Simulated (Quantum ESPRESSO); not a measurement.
# GaN: band edges against volume, part 2 of 3

How do the gap and the masses of GaN follow its volume? The cell was relaxed beforehand at this level; its volume lies 4.0 % over that of the starting entry.

Quantum ESPRESSO 7.5; DFT PBE, scalar-relativistic, plane waves, PseudoDojo norm-conserving pseudopotentials, table sr-pbe-0.4.1-standard.

So far, gap (eV): step 4 (band edges, V/V0 = 1) 1.74; step 6 (cell volume -2.0 %) 1.88; step 8 (cell volume +2.0 %) 1.61.

The database entry behind the starting cell differs from later determinations by our own check (about 0.3 % short, ideal inner coordinate), so it need not match the best structure at ambient conditions.

**10. Band edges, V/V0 = 0.96**

bands.in

```
&control
  verbosity = 'high'
   calculation = 'bands'
   prefix = 'x'
   outdir = './tmp'
   pseudo_dir = './pseudo'
/
&system
  nbnd = 28
   ibrav = 0
   nat = 4
   ntyp = 2
   ecutwfc = 84.0
   occupations = 'smearing'
   smearing = 'gaussian'
   degauss = 0.001
/
&electrons
  diago_full_acc = .true.
  diago_thr_init = 1.0d-9
   conv_thr = 1.0d-10
   mixing_beta = 0.7
   electron_maxstep = 100
/
ATOMIC_SPECIES
 Ga     69.7230  Ga.upf
 N      14.0070  N.upf
CELL_PARAMETERS angstrom
     3.175647314    0.000000000    0.000000000
    -1.587823657    2.750191247    0.000000000
     0.000000000    0.000000000    5.173067018
ATOMIC_POSITIONS crystal
 Ga     0.333333333   0.666666667  -0.000806516
 Ga     0.666666667   0.333333333   0.499193484
 N      0.333333333   0.666666667   0.375806516
 N      0.666666667   0.333333333   0.875806516
K_POINTS crystal
 106
   0.000000000  0.000000000  0.000000000 1
   0.004043360 -0.002021680  0.000000000 1
   0.000000000  0.003501652  0.000000000 1
   0.000000000  0.000000000  0.006586553 1
   0.002859087  0.001046499  0.000000000 1
   0.002859087 -0.003905586  0.000000000 1
   0.002859087 -0.001429544  0.004657397 1
   0.002859087 -0.001429544 -0.004657397 1
      [... 98 more points cut here ...]
```

Launch:

```console
$ OMP_NUM_THREADS=1 mpirun -n 8 pw.x -nk 8 -in bands.in > bands.out
```

Log:

```text
[banner, memory and clock lines left out]
Program PWSCF v.7.5

     Atomic positions and unit cell read from directory:
     ./tmp/x.save/

     G-vector sticks info

     bravais-lattice index     =            0
     lattice parameter (alat)  =       6.0012  a.u.
     unit-cell volume          =     304.8877 (a.u.)^3
     number of atoms/cell      =            4
     number of atomic types    =            2
     number of electrons       =        36.00
     number of Kohn-Sham states=           28
     kinetic-energy cutoff     =      84.0000  Ry
[...]
22.6505  22.6519  25.5051  26.5871

          k = 0.0000 0.0040 0.0000 (  3995 PWs)   bands (ev):

[...]
22.6507  22.6517  25.5051  26.5874

          k = 0.0000 0.0000 0.0040 (  3995 PWs)   bands (ev):

[...]
22.6508  22.6512  25.5070  26.5887

     [... levels at further points cut ...]
          k = 0.0088-0.0088-0.0088 (  3995 PWs)   bands (ev):

[...]
-2.4923  -2.3918  -2.3916  -1.0987   3.7165   9.7690   9.7755  10.7672
    10.8079  10.8177  12.8586  15.1928  20.0797  20.8163  20.8309  21.6638
    22.6418  22.6523  25.4964  26.5809

     XML data file, pseudopotentials, collected wavefunctions
```

Wall time 11 s (8 MPI ranks of Arm Neoverse V2, shared host); peak memory 0.37 GiB.

Principal masses from central differences at 0.008 and 0.03 1/Å; none where several bands meet, where no mass tensor could be fitted or where the gap at the point is too small for a parabola; 0.04 and 0.08 1/Å away from Γ, extrapolated to zero step, since the plane-wave count jumps with k. Band extrema:

```tsv
band	point	k1	k2	k3	valleys in the zone	degeneracy	E - E_VBM (eV)	direct gap there (eV)	m1 (m_e)	m2 (m_e)	m3 (m_e)	DOS mass of one valley (m_e)	conductivity mass (m_e)	non-parabolicity (1/eV)
conduction	Γ	0	0	0	1	1	2.02	2.02	0.165	0.183	0.183	0.177	0.177	-
valence	Γ	0	0	0	1	2	0	2.02	-	-	-	-	-	-
```

The gap is 2.020 eV, +276 meV against the first member of the series.

**11. Cell, V/V0 = 1.04**

The cell differs from the one that the last finished run ended in (a 3.176 → 3.262 Å, b 3.176 → 3.262 Å, c 5.173 → 5.313 Å).

relax.in

```
&control
   calculation = 'vc-relax'
   prefix = 'x'
   outdir = './tmp'
   pseudo_dir = './pseudo'
   tprnfor = .true.
   tstress = .true.
   forc_conv_thr = 1.5d-04
   etot_conv_thr = 1.0d-06
   nstep = 40
/
&system
   ibrav = 0
   nat = 4
   ntyp = 2
   ecutwfc = 84.0
   occupations = 'smearing'
   smearing = 'gaussian'
   degauss = 0.001
/
&electrons
   conv_thr = 1.0d-10
   mixing_beta = 0.7
   electron_maxstep = 100
/
&ions
/
&cell
   press_conv_thr = 0.1
   cell_dofree = 'shape'
/
ATOMIC_SPECIES
 Ga     69.7230  Ga.upf
 N      14.0070  N.upf
CELL_PARAMETERS angstrom
     3.261553218    0.000000000    0.000000000
    -1.630776609    2.824587942    0.000000000
     0.000000000    0.000000000    5.312828543
ATOMIC_POSITIONS crystal
 Ga     0.333333333   0.666666667  -0.000867142
 Ga     0.666666667   0.333333333   0.499132858
 N      0.333333333   0.666666667   0.375867142
 N      0.666666667   0.333333333   0.875867142
K_POINTS automatic
 9 9 4 0 0 0
```

Launch:

```console
$ OMP_NUM_THREADS=1 mpirun -n 8 pw.x -nk 8 -in relax.in > relax.out
```

Log:

```text
[banner, memory and clock lines left out]
Program PWSCF v.7.5

     Message from routine setup:
     using ibrav=0 with symmetry is DISCOURAGED, use correct ibrav instead

     G-vector sticks info

     bravais-lattice index     =            0
     lattice parameter (alat)  =       6.1634  a.u.
     unit-cell volume          =     330.2950 (a.u.)^3
     number of atoms/cell      =            4
     number of atomic types    =            2
[...]
atom    4 type  2   force =    -0.00000000    0.00000000    0.00011217

     Total force =     0.000224     Total SCF correction =     0.000005

     Computing stress (Cartesian axis) and pressure

          total   stress  (Ry/bohr**3)                   (kbar)     P=      -61.85
[...]
-0.00000000  -0.00042073   0.00000000           -0.00      -61.89        0.00
  -0.00000000  -0.00000000  -0.00041987           -0.00       -0.00      -61.76

     XML data file, charge density, pseudopotentials, collected wavefunctions
[key lines of the parts left out:]
!    total energy              =    -347.51997557 Ry
the Fermi energy is     9.7925 ev
convergence has been achieved in  13 iterations
```

Wall time 21 s (8 MPI ranks); peak memory 0.37 GiB.

The pressure is -6.18 GPa.

**12. Band edges, V/V0 = 1.04**

bands.in

```
&control
  verbosity = 'high'
   calculation = 'bands'
   prefix = 'x'
   outdir = './tmp'
   pseudo_dir = './pseudo'
/
&system
  nbnd = 28
   ibrav = 0
   nat = 4
   ntyp = 2
   ecutwfc = 84.0
   occupations = 'smearing'
   smearing = 'gaussian'
   degauss = 0.001
/
&electrons
  diago_full_acc = .true.
  diago_thr_init = 1.0d-9
   conv_thr = 1.0d-10
   mixing_beta = 0.7
   electron_maxstep = 100
/
ATOMIC_SPECIES
 Ga     69.7230  Ga.upf
 N      14.0070  N.upf
CELL_PARAMETERS angstrom
     3.261445551    0.000000000    0.000000000
    -1.630722776    2.824494700    0.000000000
     0.000000000    0.000000000    5.313179322
ATOMIC_POSITIONS crystal
 Ga     0.333333333   0.666666667  -0.000889706
 Ga     0.666666667   0.333333333   0.499110294
 N      0.333333333   0.666666667   0.375889706
 N      0.666666667   0.333333333   0.875889706
K_POINTS crystal
 106
   0.000000000  0.000000000  0.000000000 1
   0.004152601 -0.002076301  0.000000000 1
   0.000000000  0.003596258  0.000000000 1
   0.000000000  0.000000000  0.006764950 1
   0.002936333  0.001074772  0.000000000 1
   0.002936333 -0.004011105  0.000000000 1
   0.002936333 -0.001468166  0.004783542 1
   0.002936333 -0.001468166 -0.004783542 1
      [... 98 more points cut here ...]
```

Launch:

```console
$ OMP_NUM_THREADS=1 mpirun -n 8 pw.x -nk 8 -in bands.in > bands.out
```

Log:

```text
[banner, memory and clock lines left out]
Program PWSCF v.7.5

     Atomic positions and unit cell read from directory:
     ./tmp/x.save/

     G-vector sticks info

     bravais-lattice index     =            0
     lattice parameter (alat)  =       6.1634  a.u.
     unit-cell volume          =     330.2950 (a.u.)^3
     number of atoms/cell      =            4
     number of atomic types    =            2
     number of electrons       =        36.00
     number of Kohn-Sham states=           28
     kinetic-energy cutoff     =      84.0000  Ry
[...]
20.7909  20.7930  23.8102  24.8344

          k =-0.0000 0.0042-0.0000 (  4247 PWs)   bands (ev):

[...]
20.7913  20.7925  23.8102  24.8350

          k =-0.0000-0.0000 0.0042 (  4247 PWs)   bands (ev):

[...]
20.7911  20.7925  23.8117  24.8357

     [... levels at further points cut ...]
          k = 0.0090-0.0090-0.0090 (  4252 PWs)   bands (ev):

[...]
-3.7448  -3.6645  -3.6644  -2.3523   2.9715   8.6135   8.6197   9.5218
     9.5560   9.5661  11.0711  13.4161  18.3639  19.0967  19.1114  19.8644
    20.7823  20.7935  23.8027  24.8289

     XML data file, pseudopotentials, collected wavefunctions
```

Elapsed: 12 s, on 8 MPI ranks; peak memory 0.37 GiB; 95 s of CPU time.

Principal masses from central differences at 0.008 and 0.03 1/Å; none where several bands meet, where no mass tensor could be fitted or where the gap at the point is too small for a parabola; 0.04 and 0.08 1/Å away from Γ, extrapolated to zero step, since the plane-wave count jumps with k. Band extrema:

```tsv
band	point	k1	k2	k3	valleys in the zone	degeneracy	E - E_VBM (eV)	direct gap there (eV)	m1 (m_e)	m2 (m_e)	m3 (m_e)	DOS mass of one valley (m_e)	conductivity mass (m_e)	non-parabolicity (1/eV)
conduction	Γ	0	0	0	1	1	1.478	1.478	0.127	0.141	0.141	0.136	0.136	-
valence	Γ	0	0	0	1	2	0	1.478	-	-	-	-	-	-
```

The gap is 1.478 eV, -266 meV against the first member of the series.

**13. Cell, V/V0 = 0.94**

The cell differs from the one that the last finished run ended in (a 3.261 → 3.153 Å, b 3.261 → 3.153 Å, c 5.313 → 5.137 Å).

relax.in: that of step 11 with these lines changed.

```diff
@@ -35,5 +35,5 @@
 CELL_PARAMETERS angstrom
-     3.261553218    0.000000000    0.000000000
-    -1.630776609    2.824587942    0.000000000
-     0.000000000    0.000000000    5.312828543
+     3.153474382    0.000000000    0.000000000
+    -1.576737191    2.730988925    0.000000000
+     0.000000000    0.000000000    5.136776127
 ATOMIC_POSITIONS crystal
```

Launch:

```console
$ OMP_NUM_THREADS=1 mpirun -n 8 pw.x -nk 8 -in relax.in > relax.out
```

Log:

```text
[banner, memory and clock lines left out]
Program PWSCF v.7.5

     Message from routine setup:
     using ibrav=0 with symmetry is DISCOURAGED, use correct ibrav instead

     G-vector sticks info

     bravais-lattice index     =            0
     lattice parameter (alat)  =       5.9592  a.u.
     unit-cell volume          =     298.5358 (a.u.)^3
     number of atoms/cell      =            4
     number of atomic types    =            2
[...]
atom    4 type  2   force =     0.00000000   -0.00000000    0.00000518

     Total force =     0.000010     Total SCF correction =     0.000001

     Computing stress (Cartesian axis) and pressure

          total   stress  (Ry/bohr**3)                   (kbar)     P=      122.71
[...]
-0.00000000   0.00083411   0.00000000           -0.00      122.70        0.00
   0.00000000   0.00000000   0.00083429            0.00        0.00      122.73

     XML data file, charge density, pseudopotentials, collected wavefunctions
[key lines of the parts left out:]
!    total energy              =    -347.51517031 Ry
the Fermi energy is    11.4475 ev
convergence has been achieved in  14 iterations
```

The job ended after 31 s (8 MPI ranks; peak memory 0.37 GiB; 4.1 min of CPU time).

The pressure is 12.27 GPa.

**14. Band edges, V/V0 = 0.94**

bands.in

```
&control
  verbosity = 'high'
   calculation = 'bands'
   prefix = 'x'
   outdir = './tmp'
   pseudo_dir = './pseudo'
/
&system
  nbnd = 28
   ibrav = 0
   nat = 4
   ntyp = 2
   ecutwfc = 84.0
   occupations = 'smearing'
   smearing = 'gaussian'
   degauss = 0.001
/
&electrons
  diago_full_acc = .true.
  diago_thr_init = 1.0d-9
   conv_thr = 1.0d-10
   mixing_beta = 0.7
   electron_maxstep = 100
/
ATOMIC_SPECIES
 Ga     69.7230  Ga.upf
 N      14.0070  N.upf
CELL_PARAMETERS angstrom
     3.153352801    0.000000000    0.000000000
    -1.576676401    2.730883633    0.000000000
     0.000000000    0.000000000    5.137172242
ATOMIC_POSITIONS crystal
 Ga     0.333333333   0.666666667  -0.000767172
 Ga     0.666666667   0.333333333   0.499232828
 N      0.333333333   0.666666667   0.375767172
 N      0.666666667   0.333333333   0.875767172
K_POINTS crystal
 106
   0.000000000  0.000000000  0.000000000 1
   0.004014973 -0.002007487  0.000000000 1
   0.000000000  0.003477069  0.000000000 1
   0.000000000  0.000000000  0.006540851 1
   0.002839015  0.001039152  0.000000000 1
   0.002839015 -0.003878167  0.000000000 1
   0.002839015 -0.001419507  0.004625080 1
   0.002839015 -0.001419507 -0.004625080 1
      [... 98 more points cut here ...]
```

Launch:

```console
$ OMP_NUM_THREADS=1 mpirun -n 8 pw.x -nk 8 -in bands.in > bands.out
```

Log:

```text
[banner, memory and clock lines left out]
Program PWSCF v.7.5

     Atomic positions and unit cell read from directory:
     ./tmp/x.save/

     G-vector sticks info

     bravais-lattice index     =            0
     lattice parameter (alat)  =       5.9592  a.u.
     unit-cell volume          =     298.5358 (a.u.)^3
     number of atoms/cell      =            4
     number of atomic types    =            2
     number of electrons       =        36.00
     number of Kohn-Sham states=           28
     kinetic-energy cutoff     =      84.0000  Ry
[...]
23.1598  23.1621  25.9679  27.0685

          k =-0.0000 0.0040-0.0000 (  3889 PWs)   bands (ev):

[...]
23.1602  23.1616  25.9679  27.0692

          k = 0.0000 0.0000 0.0040 (  3893 PWs)   bands (ev):

[...]
23.1599  23.1615  25.9699  27.0699

     [... levels at further points cut ...]
          k = 0.0087-0.0087-0.0087 (  3894 PWs)   bands (ev):

[...]
-2.1518  -2.0453  -2.0451  -0.7528   3.9205  10.0904  10.0961  11.1113
    11.1558  11.1649  13.3475  15.6830  20.5479  21.2886  21.3038  22.1550
    23.1510  23.1625  25.9591  27.0619

     XML data file, pseudopotentials, collected wavefunctions
```

The job ended after 11 s (8 MPI ranks; peak memory 0.37 GiB).

Principal masses from central differences at 0.008 and 0.03 1/Å; none where several bands meet, where no mass tensor could be fitted or where the gap at the point is too small for a parabola; 0.04 and 0.08 1/Å away from Γ, extrapolated to zero step, since the plane-wave count jumps with k. Band extrema:

```tsv
band	point	k1	k2	k3	valleys in the zone	degeneracy	E - E_VBM (eV)	direct gap there (eV)	m1 (m_e)	m2 (m_e)	m3 (m_e)	DOS mass of one valley (m_e)	conductivity mass (m_e)	non-parabolicity (1/eV)
conduction	Γ	0	0	0	1	1	2.162	2.162	0.175	0.194	0.194	0.187	0.187	-
valence	Γ	0	0	0	1	2	0	2.162	-	-	-	-	-	-
```

The gap is 2.162 eV, +419 meV against the first member of the series.

**15. Cell, V/V0 = 1.06**

The cell differs from the one that the last finished run ended in (a 3.153 → 3.282 Å, b 3.153 → 3.282 Å, c 5.137 → 5.347 Å).

relax.in: that of step 13 with these lines changed.

```diff
@@ -35,5 +35,5 @@
 CELL_PARAMETERS angstrom
-     3.153474382    0.000000000    0.000000000
-    -1.576737191    2.730988925    0.000000000
-     0.000000000    0.000000000    5.136776127
+     3.282328002    0.000000000    0.000000000
+    -1.641164001    2.842579433    0.000000000
+     0.000000000    0.000000000    5.346669128
 ATOMIC_POSITIONS crystal
```

Launch:

```console
$ OMP_NUM_THREADS=1 mpirun -n 8 pw.x -nk 8 -in relax.in > relax.out
```

Log:

```text
[banner, memory and clock lines left out]
Program PWSCF v.7.5

     Message from routine setup:
     using ibrav=0 with symmetry is DISCOURAGED, use correct ibrav instead

     G-vector sticks info

     bravais-lattice index     =            0
     lattice parameter (alat)  =       6.2027  a.u.
     unit-cell volume          =     336.6468 (a.u.)^3
     number of atoms/cell      =            4
     number of atomic types    =            2
[...]
atom    4 type  2   force =     0.00000000   -0.00000000    0.00002604

     Total force =     0.000052     Total SCF correction =     0.000001

     Computing stress (Cartesian axis) and pressure

          total   stress  (Ry/bohr**3)                   (kbar)     P=      -88.12
[...]
0.00000000  -0.00059881  -0.00000000            0.00      -88.09       -0.00
  -0.00000000  -0.00000000  -0.00059956           -0.00       -0.00      -88.20

     XML data file, charge density, pseudopotentials, collected wavefunctions
[key lines of the parts left out:]
!    total energy              =    -347.51673347 Ry
the Fermi energy is     9.4965 ev
convergence has been achieved in  14 iterations
```

The job ended after 31 s (8 MPI ranks; peak memory 0.37 GiB).

The pressure is -8.81 GPa.

**16. Band edges, V/V0 = 1.06**

bands.in

```
&control
  verbosity = 'high'
   calculation = 'bands'
   prefix = 'x'
   outdir = './tmp'
   pseudo_dir = './pseudo'
/
&system
  nbnd = 28
   ibrav = 0
   nat = 4
   ntyp = 2
   ecutwfc = 84.0
   occupations = 'smearing'
   smearing = 'gaussian'
   degauss = 0.001
/
&electrons
  diago_full_acc = .true.
  diago_thr_init = 1.0d-9
   conv_thr = 1.0d-10
   mixing_beta = 0.7
   electron_maxstep = 100
/
ATOMIC_SPECIES
 Ga     69.7230  Ga.upf
 N      14.0070  N.upf
CELL_PARAMETERS angstrom
     3.282113555    0.000000000    0.000000000
    -1.641056778    2.842393717    0.000000000
     0.000000000    0.000000000    5.347367831
ATOMIC_POSITIONS crystal
 Ga     0.333333333   0.666666667  -0.000935737
 Ga     0.666666667   0.333333333   0.499064263
 N      0.333333333   0.666666667   0.375935737
 N      0.666666667   0.333333333   0.875935737
K_POINTS crystal
 106
   0.000000000  0.000000000  0.000000000 1
   0.004178917 -0.002089458  0.000000000 1
   0.000000000  0.003619048  0.000000000 1
   0.000000000  0.000000000  0.006808480 1
   0.002954940  0.001081583  0.000000000 1
   0.002954940 -0.004036524  0.000000000 1
   0.002954940 -0.001477470  0.004814323 1
   0.002954940 -0.001477470 -0.004814323 1
      [... 98 more points cut here ...]
```

Launch:

```console
$ OMP_NUM_THREADS=1 mpirun -n 8 pw.x -nk 8 -in bands.in > bands.out
```

Log:

```text
[banner, memory and clock lines left out]
Program PWSCF v.7.5

     Atomic positions and unit cell read from directory:
     ./tmp/x.save/
     Atomic positions from file used, from input discarded

     Message from routine setup:
     using ibrav=0 with symmetry is DISCOURAGED, use correct ibrav instead

     G-vector sticks info

     bravais-lattice index     =            0
     lattice parameter (alat)  =       6.2027  a.u.
     unit-cell volume          =     336.6468 (a.u.)^3
     number of atoms/cell      =            4
     number of atomic types    =            2
[...]
20.3664  20.3675  23.4190  24.4370

          k = 0.0000 0.0042 0.0000 (  4343 PWs)   bands (ev):

[...]
20.3664  20.3675  23.4190  24.4370

          k =-0.0000-0.0000 0.0042 (  4343 PWs)   bands (ev):

[...]
20.3668  20.3668  23.4204  24.4385

     [... levels at further points cut ...]
          k = 0.0090-0.0090-0.0090 (  4338 PWs)   bands (ev):

[...]
-4.0331  -3.9572  -3.9570  -2.6373   2.8035   8.3521   8.3592   9.2398
     9.2731   9.2834  10.6630  13.0111  17.9707  18.7054  18.7194  19.4506
    20.3579  20.3679  23.4121  24.4318

     XML data file, pseudopotentials, collected wavefunctions
```

The job ended after 13 s (8 MPI ranks; peak memory 0.37 GiB).

Principal masses from central differences at 0.008 and 0.03 1/Å; none where several bands meet, where no mass tensor could be fitted or where the gap at the point is too small for a parabola; 0.04 and 0.08 1/Å away from Γ, extrapolated to zero step, since the plane-wave count jumps with k. Band extrema:

```tsv
band	point	k1	k2	k3	valleys in the zone	degeneracy	E - E_VBM (eV)	direct gap there (eV)	m1 (m_e)	m2 (m_e)	m3 (m_e)	DOS mass of one valley (m_e)	conductivity mass (m_e)	non-parabolicity (1/eV)
conduction	Γ	0	0	0	1	1	1.351	1.351	0.118	0.131	0.131	0.126	0.126	0.72
valence	Γ	0	0	0	1	2	0	1.351	-	-	-	-	-	-
```

The gap is 1.351 eV, -392 meV against the first member of the series.

**17. Cell, V/V0 = 0.91**

The cell differs from the one that the last finished run ended in (a 3.282 → 3.120 Å, b 3.282 → 3.120 Å, c 5.347 → 5.082 Å).

relax.in: that of step 15 with these lines changed.

```diff
@@ -35,5 +35,5 @@
 CELL_PARAMETERS angstrom
-     3.282328002    0.000000000    0.000000000
-    -1.641164001    2.842579433    0.000000000
-     0.000000000    0.000000000    5.346669128
+     3.119563427    0.000000000    0.000000000
+    -1.559781714    2.701621177    0.000000000
+     0.000000000    0.000000000    5.081537694
 ATOMIC_POSITIONS crystal
```

Launch:

```console
$ OMP_NUM_THREADS=1 mpirun -n 8 pw.x -nk 8 -in relax.in > relax.out
```

Log:

```text
[banner, memory and clock lines left out]
Program PWSCF v.7.5

     Message from routine setup:
     using ibrav=0 with symmetry is DISCOURAGED, use correct ibrav instead

     G-vector sticks info

     bravais-lattice index     =            0
     lattice parameter (alat)  =       5.8951  a.u.
     unit-cell volume          =     289.0081 (a.u.)^3
     number of atoms/cell      =            4
     number of atomic types    =            2
[...]
Total force =     0.000000     Total SCF correction =     0.000000
     SCF correction compared to forces is large: reduce conv_thr to get better values

     Computing stress (Cartesian axis) and pressure

          total   stress  (Ry/bohr**3)                   (kbar)     P=      200.63
[...]
0.00000000   0.00136387   0.00000000            0.00      200.63        0.00
   0.00000000   0.00000000   0.00136389            0.00        0.00      200.63

     XML data file, charge density, pseudopotentials, collected wavefunctions
[key lines of the parts left out:]
!    total energy              =    -347.50475754 Ry
the Fermi energy is    12.0100 ev
convergence has been achieved in  14 iterations
```

Elapsed: 31 s, on 8 MPI ranks; peak memory 0.37 GiB.

The pressure is 20.06 GPa.

(Part 2 of 3 ends here.)

[Launcher and loader lines and one remark on files are left out of these logs.]

[Logs are printed without paths, hosts, clocks, repeated set-up lines and the standing remarks that a program may print on its own settings, such as how far it seeks lower states.]

[Hosts, paths, dates, database ids (printed as entryN), source tags and the programs' standing remarks are cut or masked in the printed files.]
